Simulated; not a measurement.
**Collinear magnetic orders of FeH2O2**

A self-consistent run ends on one state, which hangs on the start. Several orders of FeH2O2 are therefore started and their energies compared.

Method: LDA with U = 4.5 eV on Fe d; plane-wave spin-polarised DFT, collinear, default PAW files, self-consistent single point.

Most raw output is cut from this account.

## (1) The structure

The structure is trigonal, space group P-3m1 (No. 164). The conventional cell has a = 3.243 Å, b = 3.243 Å, c = 4.486 Å, α = 90.00°, β = 90.00°, γ = 120.00°. Fe has 6 O at 2.13 Å nearest. H has 1 O at 0.97 Å nearest. Nearest to O lie 1 H at 0.97 Å and 3 Fe at 2.13 Å. Farther neighbours and most contacts between anions are not listed.

## (2) Order 1, typed as ferro +

The first start has every moment pointing the same way.

The input, input.yaml:

```yaml
crystal:
  lattice:
    - [3.2433433422, 0.0, 0.0]
    - [-1.6216716711, 2.8088177275, 0.0]
    - [0.0, 0.0, 4.4856041235]
  atoms:
    - { symbol: Fe, position: [0.0, 0.0, 0.0], spin: 4.0 }
    - { symbol: H, position: [0.33333333, 0.66666667, 0.55685685] }
    - { symbol: H, position: [0.66666667, 0.33333333, 0.44314315] }
    - { symbol: O, position: [0.33333333, 0.66666667, 0.77231656] }
    - { symbol: O, position: [0.66666667, 0.33333333, 0.22768344] }
magnetization:
  spin_polarized: true
kpoints:
  mp_grid: { grid: [10, 10, 6] }
hamiltonian:
  xc: lda
  hubbard:
    sites: [{ species: Fe, l: d, u_eff: 4.5 }]
    projectors: ortho-atomic
scf:
  occupations: { method: fermi_dirac, width: 0.1 }
checkpoint:
  write: ground.run
  compress: false
  write_wavefunctions: false
  write_every: 100000
```

Command:

```bash
$ dft run input.yaml --threads 4 --pin off --max-ram 8192MiB --backend cpu --events-out ev --progress --plain --runs-dir out
```

The job ended after 16 s (4 threads of Arm Neoverse V1, shared host; peak memory 0.97 GiB; 57 s of CPU time).

Site moment by atom:

```tsv
atom	site moment (μB)
Fe1	3.46
H2	0.00
H3	0.00
O4	0.04
O5	0.04
```

The run ends ferromagnetic, with moments up to 3.46 μB.

## (3) Start 2: antiferro q=(0,1/2,1/2) +−

Wavevectors q are in fractions of the reciprocal vectors of the first cell as typed.

Now an order with opposed moments, at the same cutoff and smearing.

To compare like with like, the orbital state of the lowest run so far is carried over.

This order needs a doubled cell of 10 atoms.

The input, input.yaml:

```yaml
crystal:
  lattice:
    - [3.2433433422, 0.0, 0.0]
    - [-3.2433433422, 5.617635455, 0.0]
    - [-1.6216716711, 2.8088177275, 4.4856041235]
  atoms:
    - { symbol: Fe, position: [0.0, 0.0, 0.0], spin: 4.0 }
    - { symbol: Fe, position: [0.0, 0.5, 0.0], spin: -4.0 }
    - { symbol: H, position: [0.33333333, 0.05490491, 0.55685685] }
    - { symbol: H, position: [0.33333333, 0.55490491, 0.55685685] }
    - { symbol: H, position: [0.66666667, 0.94509509, 0.44314315] }
    - { symbol: H, position: [0.66666667, 0.44509509, 0.44314315] }
    - { symbol: O, position: [0.33333333, 0.947175055, 0.77231656] }
    - { symbol: O, position: [0.33333333, 0.447175055, 0.77231656] }
    - { symbol: O, position: [0.66666667, 0.052824945, 0.22768344] }
    - { symbol: O, position: [0.66666667, 0.552824945, 0.22768344] }
magnetization:
  spin_polarized: true
kpoints:
  mp_grid: { grid: [9, 9, 9] }
hamiltonian:
  xc: lda
  hubbard:
    occupation_matrices:
      a0_more:
        matrix:
          - [0.9958, 0.0, 0.0, 0.0, 0.0]
          - [0.0, 0.9971, 0.0, 0.0, 0.001]
          - [0.0, 0.0, 0.9971, 0.001, 0.0]
          - [0.0, 0.0, 0.001, 0.9969, 0.0]
          - [0.0, 0.001, 0.0, 0.0, 0.9969]
      a0_less:
        matrix:
          - [0.9818, 0.0, 0.0, 0.0, 0.0]
          - [0.0, 0.0861, 0.0, 0.0, -0.0477]
          - [0.0, 0.0, 0.0861, -0.0477, 0.0]
          - [0.0, 0.0, -0.0477, 0.073, 0.0]
          - [0.0, -0.0477, 0.0, 0.0, 0.073]
    sites:
      - { site: 0, l: d, u_eff: 4.5, starting_ns: [{ spin: up, occupation_matrix: a0_more }, { spin: down, occupation_matrix: a0_less }] }
      - { site: 1, l: d, u_eff: 4.5, starting_ns: [{ spin: up, occupation_matrix: a0_less }, { spin: down, occupation_matrix: a0_more }] }
    projectors: ortho-atomic
scf:
  occupations: { method: fermi_dirac, width: 0.1 }
  lower_state_search: "off"
checkpoint:
  write: ground.run
  compress: false
  write_wavefunctions: false
  write_every: 100000
```

Wall time 46 s (4 threads); peak memory 1.3 GiB; 2.9 min of CPU time.

Site moment by atom:

```tsv
atom	site moment (μB)
Fe1	3.45
Fe2	-3.45
H3	0.00
H4	0.00
H5	0.00
H6	0.00
O7	0.01
O8	-0.01
O9	0.01
O10	-0.01
```

The run ends antiferromagnetic, with moments up to 3.45 μB, 0.116 meV an atom above the first run in free energy.

## (4) Start 3: antiferro q=(0,1/2,0) +−

The density is converged from the given moments; the state reached depends on that start.

The shells start from the occupation matrices of the lowest run so far, in the hope that the orders share one orbital state.

This order needs a doubled cell of 10 atoms.

This run holds the same structure in another cell (c 5.535 → 4.486 Å, α 54.1 → 90.0°, β 107.0 → 90.0°).

input.yaml, the sections that differ from step 3:

```yaml
crystal:
  lattice:
    - [3.2433433422, 0.0, 0.0]
    - [-3.2433433422, 5.617635455, 0.0]
    - [0.0, 0.0, 4.4856041235]
  atoms:
    - { symbol: Fe, position: [0.0, 0.0, 0.0], spin: 4.0 }
    - { symbol: Fe, position: [0.0, 0.5, 0.0], spin: -4.0 }
    - { symbol: H, position: [0.33333333, 0.333333335, 0.55685685] }
    - { symbol: H, position: [0.33333333, 0.833333335, 0.55685685] }
    - { symbol: H, position: [0.66666667, 0.166666665, 0.44314315] }
    - { symbol: H, position: [0.66666667, 0.666666665, 0.44314315] }
    - { symbol: O, position: [0.33333333, 0.333333335, 0.77231656] }
    - { symbol: O, position: [0.33333333, 0.833333335, 0.77231656] }
    - { symbol: O, position: [0.66666667, 0.166666665, 0.22768344] }
    - { symbol: O, position: [0.66666667, 0.666666665, 0.22768344] }
kpoints:
  mp_grid: { grid: [10, 5, 6] }
# magnetization, hamiltonian, scf, checkpoint: as in step 3
```

Elapsed: 28 s, on 4 threads; peak memory 0.82 GiB.

Site moment by atom:

```tsv
atom	site moment (μB)
Fe1	3.45
Fe2	-3.45
H3	0.00
H4	0.00
H5	0.00
H6	0.00
O7	-0.01
O8	0.01
O9	0.01
O10	-0.01
```

The run ends antiferromagnetic, with moments up to 3.45 μB.

## (5) Run 4 (antiferro q=(0,0,1/2) +−)

To compare like with like, the orbital state of the lowest run so far is carried over.

The cell is doubled to 10 atoms to hold this order.

This run holds the same structure in another cell (b 6.487 → 3.243 Å, c 4.486 → 8.971 Å).

input.yaml, the sections that differ from step 4:

```yaml
crystal:
  lattice:
    - [3.2433433422, 0.0, 0.0]
    - [-1.6216716711, 2.8088177275, 0.0]
    - [0.0, 0.0, 8.971208247]
  atoms:
    - { symbol: Fe, position: [0.0, 0.0, 0.0], spin: 4.0 }
    - { symbol: Fe, position: [0.0, 0.0, 0.5], spin: -4.0 }
    - { symbol: H, position: [0.33333333, 0.66666667, 0.278428425] }
    - { symbol: H, position: [0.33333333, 0.66666667, 0.778428425] }
    - { symbol: H, position: [0.66666667, 0.33333333, 0.221571575] }
    - { symbol: H, position: [0.66666667, 0.33333333, 0.721571575] }
    - { symbol: O, position: [0.33333333, 0.66666667, 0.38615828] }
    - { symbol: O, position: [0.33333333, 0.66666667, 0.88615828] }
    - { symbol: O, position: [0.66666667, 0.33333333, 0.11384172] }
    - { symbol: O, position: [0.66666667, 0.33333333, 0.61384172] }
kpoints:
  mp_grid: { grid: [10, 10, 3] }
# magnetization, hamiltonian, scf, checkpoint: as in step 4
```

Run time: 3.2 s. Hardware: 4 threads; peak memory 0.53 GiB; 11 s of CPU time.

The run ends antiferromagnetic, with moments up to 3.46 μB, 0.285 meV an atom below the first run in free energy.

## (6) Order 5, typed as ferro +

An open shell under U can end in several orbital states, so this order is run again from the occupation matrices of the lowest run so far.

The input, input.yaml:

```yaml
crystal:
  lattice:
    - [3.2433433422, 0.0, 0.0]
    - [-1.6216716711, 2.8088177275, 0.0]
    - [0.0, 0.0, 4.4856041235]
  atoms:
    - { symbol: Fe, position: [0.0, 0.0, 0.0], spin: 4.0 }
    - { symbol: H, position: [0.33333333, 0.66666667, 0.55685685] }
    - { symbol: H, position: [0.66666667, 0.33333333, 0.44314315] }
    - { symbol: O, position: [0.33333333, 0.66666667, 0.77231656] }
    - { symbol: O, position: [0.66666667, 0.33333333, 0.22768344] }
magnetization:
  spin_polarized: true
kpoints:
  mp_grid: { grid: [10, 10, 6] }
hamiltonian:
  xc: lda
  hubbard:
    occupation_matrices:
      a0_more:
        matrix:
          - [0.9958, 0.0, 0.0, 0.0, 0.0]
          - [0.0, 0.9971, 0.0, 0.0, 0.001]
          - [0.0, 0.0, 0.9971, 0.001, 0.0]
          - [0.0, 0.0, 0.001, 0.9969, 0.0]
          - [0.0, 0.001, 0.0, 0.0, 0.9969]
      a0_less:
        matrix:
          - [0.9819, 0.0, 0.0, 0.0, 0.0]
          - [0.0, 0.0862, 0.0, 0.0, -0.0478]
          - [0.0, 0.0, 0.0862, -0.0478, 0.0]
          - [0.0, 0.0, -0.0478, 0.0732, 0.0]
          - [0.0, -0.0478, 0.0, 0.0, 0.0732]
    sites:
      - { site: 0, l: d, u_eff: 4.5, starting_ns: [{ spin: up, occupation_matrix: a0_more }, { spin: down, occupation_matrix: a0_less }] }
    projectors: ortho-atomic
scf:
  occupations: { method: fermi_dirac, width: 0.1 }
  lower_state_search: "off"
checkpoint:
  write: ground.run
  compress: false
  write_wavefunctions: false
  write_every: 100000
```

Wall time 2.9 s (4 threads); peak memory 0.39 GiB; 9.9 s of CPU time.

The run ends ferromagnetic, with moments up to 3.46 μB.

It ends on the same state as the earlier run of this order.

## (7) Order 6, typed as antiferro q=(0,1/2,0) +−

An open shell under U can end in several orbital states, so this order is run again from the occupation matrices of the lowest run so far.

The input, input.yaml:

```yaml
crystal:
  lattice:
    - [3.2433433422, 0.0, 0.0]
    - [-3.2433433422, 5.617635455, 0.0]
    - [0.0, 0.0, 4.4856041235]
  atoms:
    - { symbol: Fe, position: [0.0, 0.0, 0.0], spin: 4.0 }
    - { symbol: Fe, position: [0.0, 0.5, 0.0], spin: -4.0 }
    - { symbol: H, position: [0.33333333, 0.333333335, 0.55685685] }
    - { symbol: H, position: [0.33333333, 0.833333335, 0.55685685] }
    - { symbol: H, position: [0.66666667, 0.166666665, 0.44314315] }
    - { symbol: H, position: [0.66666667, 0.666666665, 0.44314315] }
    - { symbol: O, position: [0.33333333, 0.333333335, 0.77231656] }
    - { symbol: O, position: [0.33333333, 0.833333335, 0.77231656] }
    - { symbol: O, position: [0.66666667, 0.166666665, 0.22768344] }
    - { symbol: O, position: [0.66666667, 0.666666665, 0.22768344] }
magnetization:
  spin_polarized: true
kpoints:
  mp_grid: { grid: [10, 5, 6] }
hamiltonian:
  xc: lda
  hubbard:
    occupation_matrices:
      a0_more:
        matrix:
          - [0.9958, 0.0, 0.0, 0.0, 0.0]
          - [0.0, 0.9971, 0.0, 0.0, 0.001]
          - [0.0, 0.0, 0.9971, 0.001, 0.0]
          - [0.0, 0.0, 0.001, 0.9969, 0.0]
          - [0.0, 0.001, 0.0, 0.0, 0.9969]
      a0_less:
        matrix:
          - [0.9819, 0.0, 0.0, 0.0, 0.0]
          - [0.0, 0.0862, 0.0, 0.0, -0.0478]
          - [0.0, 0.0, 0.0862, -0.0478, 0.0]
          - [0.0, 0.0, -0.0478, 0.0732, 0.0]
          - [0.0, -0.0478, 0.0, 0.0, 0.0732]
    sites:
      - { site: 0, l: d, u_eff: 4.5, starting_ns: [{ spin: up, occupation_matrix: a0_more }, { spin: down, occupation_matrix: a0_less }] }
      - { site: 1, l: d, u_eff: 4.5, starting_ns: [{ spin: up, occupation_matrix: a0_less }, { spin: down, occupation_matrix: a0_more }] }
    projectors: ortho-atomic
scf:
  occupations: { method: fermi_dirac, width: 0.1 }
  lower_state_search: "off"
checkpoint:
  write: ground.run
  compress: false
  write_wavefunctions: false
  write_every: 100000
```

Wall time 28 s (4 threads); peak memory 0.83 GiB; 1.7 min of CPU time.

The run ends antiferromagnetic, with moments up to 3.45 μB.

It ends on the same state as the earlier run of this order.

## (8) Run 7 (antiferro q=(0,1/2,1/2) +−)

The same order again, its shells started from the orbital state of the lowest run.

input.yaml, the sections that differ from step 7:

```yaml
crystal:
  lattice:
    - [3.2433433422, 0.0, 0.0]
    - [-3.2433433422, 5.617635455, 0.0]
    - [-1.6216716711, 2.8088177275, 4.4856041235]
  atoms:
    - { symbol: Fe, position: [0.0, 0.0, 0.0], spin: 4.0 }
    - { symbol: Fe, position: [0.0, 0.5, 0.0], spin: -4.0 }
    - { symbol: H, position: [0.33333333, 0.05490491, 0.55685685] }
    - { symbol: H, position: [0.33333333, 0.55490491, 0.55685685] }
    - { symbol: H, position: [0.66666667, 0.94509509, 0.44314315] }
    - { symbol: H, position: [0.66666667, 0.44509509, 0.44314315] }
    - { symbol: O, position: [0.33333333, 0.947175055, 0.77231656] }
    - { symbol: O, position: [0.33333333, 0.447175055, 0.77231656] }
    - { symbol: O, position: [0.66666667, 0.052824945, 0.22768344] }
    - { symbol: O, position: [0.66666667, 0.552824945, 0.22768344] }
kpoints:
  mp_grid: { grid: [9, 9, 9] }
# magnetization, hamiltonian, scf, checkpoint: as in step 7
```

Elapsed: 50 s, on 4 threads; peak memory 1.3 GiB.

The run ends antiferromagnetic, with moments up to 3.45 μB, 0.116 meV an atom above the first run in free energy.

It ends on the same state as the earlier run of this order.

## (9) The states side by side

Lowest of the starts tried; no proof of the ground state. Ranking, by row:

```tsv
typed order	final state	order kept	energy over the lowest (meV an atom)	energy (meV a magnetic atom)	largest moment (μB)	net moment (μB a cell)	atoms
antiferro q=(0,0,1/2) +-	antiferromagnetic	yes	0	0	3.462	0	10
ferro +	ferromagnetic	yes	0.285	1.426	3.463	4	5
antiferro q=(0,1/2,0) +-	antiferromagnetic	yes	0.313	1.565	3.453	0	10
antiferro q=(0,1/2,1/2) +-	antiferromagnetic	yes	0.401	2.006	3.454	0	10
```

## (10) Do the couplings give these energies?

Couplings from a run on the lowest state (constrained moments), for some of the shells:

```tsv
pair	distance (Å)	mean J (meV)	range within the shell (meV)
Fe–Fe	3.24	0.100	0
Fe–Fe	4.49	-0.0161	0
Fe–Fe	5.54	-0.00608	0
Fe–Fe	5.62	0.0210	0
Fe–Fe	6.49	-0.130	0
Fe–Fe	7.19	-0.0505	0.096
Fe–Fe	7.89	-3.0e-4	0
Fe–Fe	8.58	1.6e-4	0
```

With E = −Σ J e·e over ordered pairs, summed pair by pair out to 11.24 Å, the orders cost (meV a magnetic atom):

```tsv
typed order	self-consistent	from the couplings
antiferro q=(0,0,1/2) +-	0.0	0.0
ferro +	1.4	1.5
antiferro q=(0,1/2,0) +-	1.6	1.5
antiferro q=(0,1/2,1/2) +-	2.0	1.9
```

## (11) Summary of results

```
lowest state found                : antiferromagnetic (typed antiferro q=(0,0,1/2) +−)
largest site moment in that state : 3.46 μB
net moment a cell in that state   : 0 μB
next state                        : ferromagnetic, 1.43 meV a magnetic atom higher
```

What this shows: Of the runs that finished, the antiferromagnetic state from the start «antiferro q=(0,0,1/2) +−» lies lowest, with moments up to 3.46 μB, 1.4 meV a magnetic atom below the next, a ferromagnetic state. The two lowest states lie so close that the mesh, the functional or spin–orbit coupling could swap them. The moments on Fe change by no more than 1 % between the orders, so they keep their size. A coupling run on the lowest state with moments reads a negative rotation (-0.16 meV a cell at q = (0.10, 0.20, 0.33) of its cell, a point of a coarse mesh), so another order, collinear or not, may lie lower; for orders in the ranking the self-consistent energies outweigh this reading. The couplings rank the orders as the self-consistent runs do; the largest miss is 0.139 meV, on an order at 2.01 meV.

**Limits.** The k meshes of the cells are not all equivalent, which blurs small differences. Only the starts of this study were tried; further patterns, canted and longer-period orders are not in the ranking. The cell is a computed entry of a database, at its computed volume; whether it is the phase that this substance takes at low temperature was not checked, so the results belong to this structure alone. The program's own search for lower states was off in the run that this rests on.

[Logs and program files are shortened in this print: banners, set-up blocks, solver, clock and traceback lines can be left out without a mark of their own.]

[Logs are printed without paths, hosts, clocks, repeated set-up lines and the standing remarks that a program may print on its own settings, such as how far it seeks lower states.]

[Hosts, paths, dates, database ids (printed as entryN), source tags and the programs' standing remarks are cut or masked in the printed files.]

[Where a cell is said to come from a database of computed structures, the database is the Materials Project.]
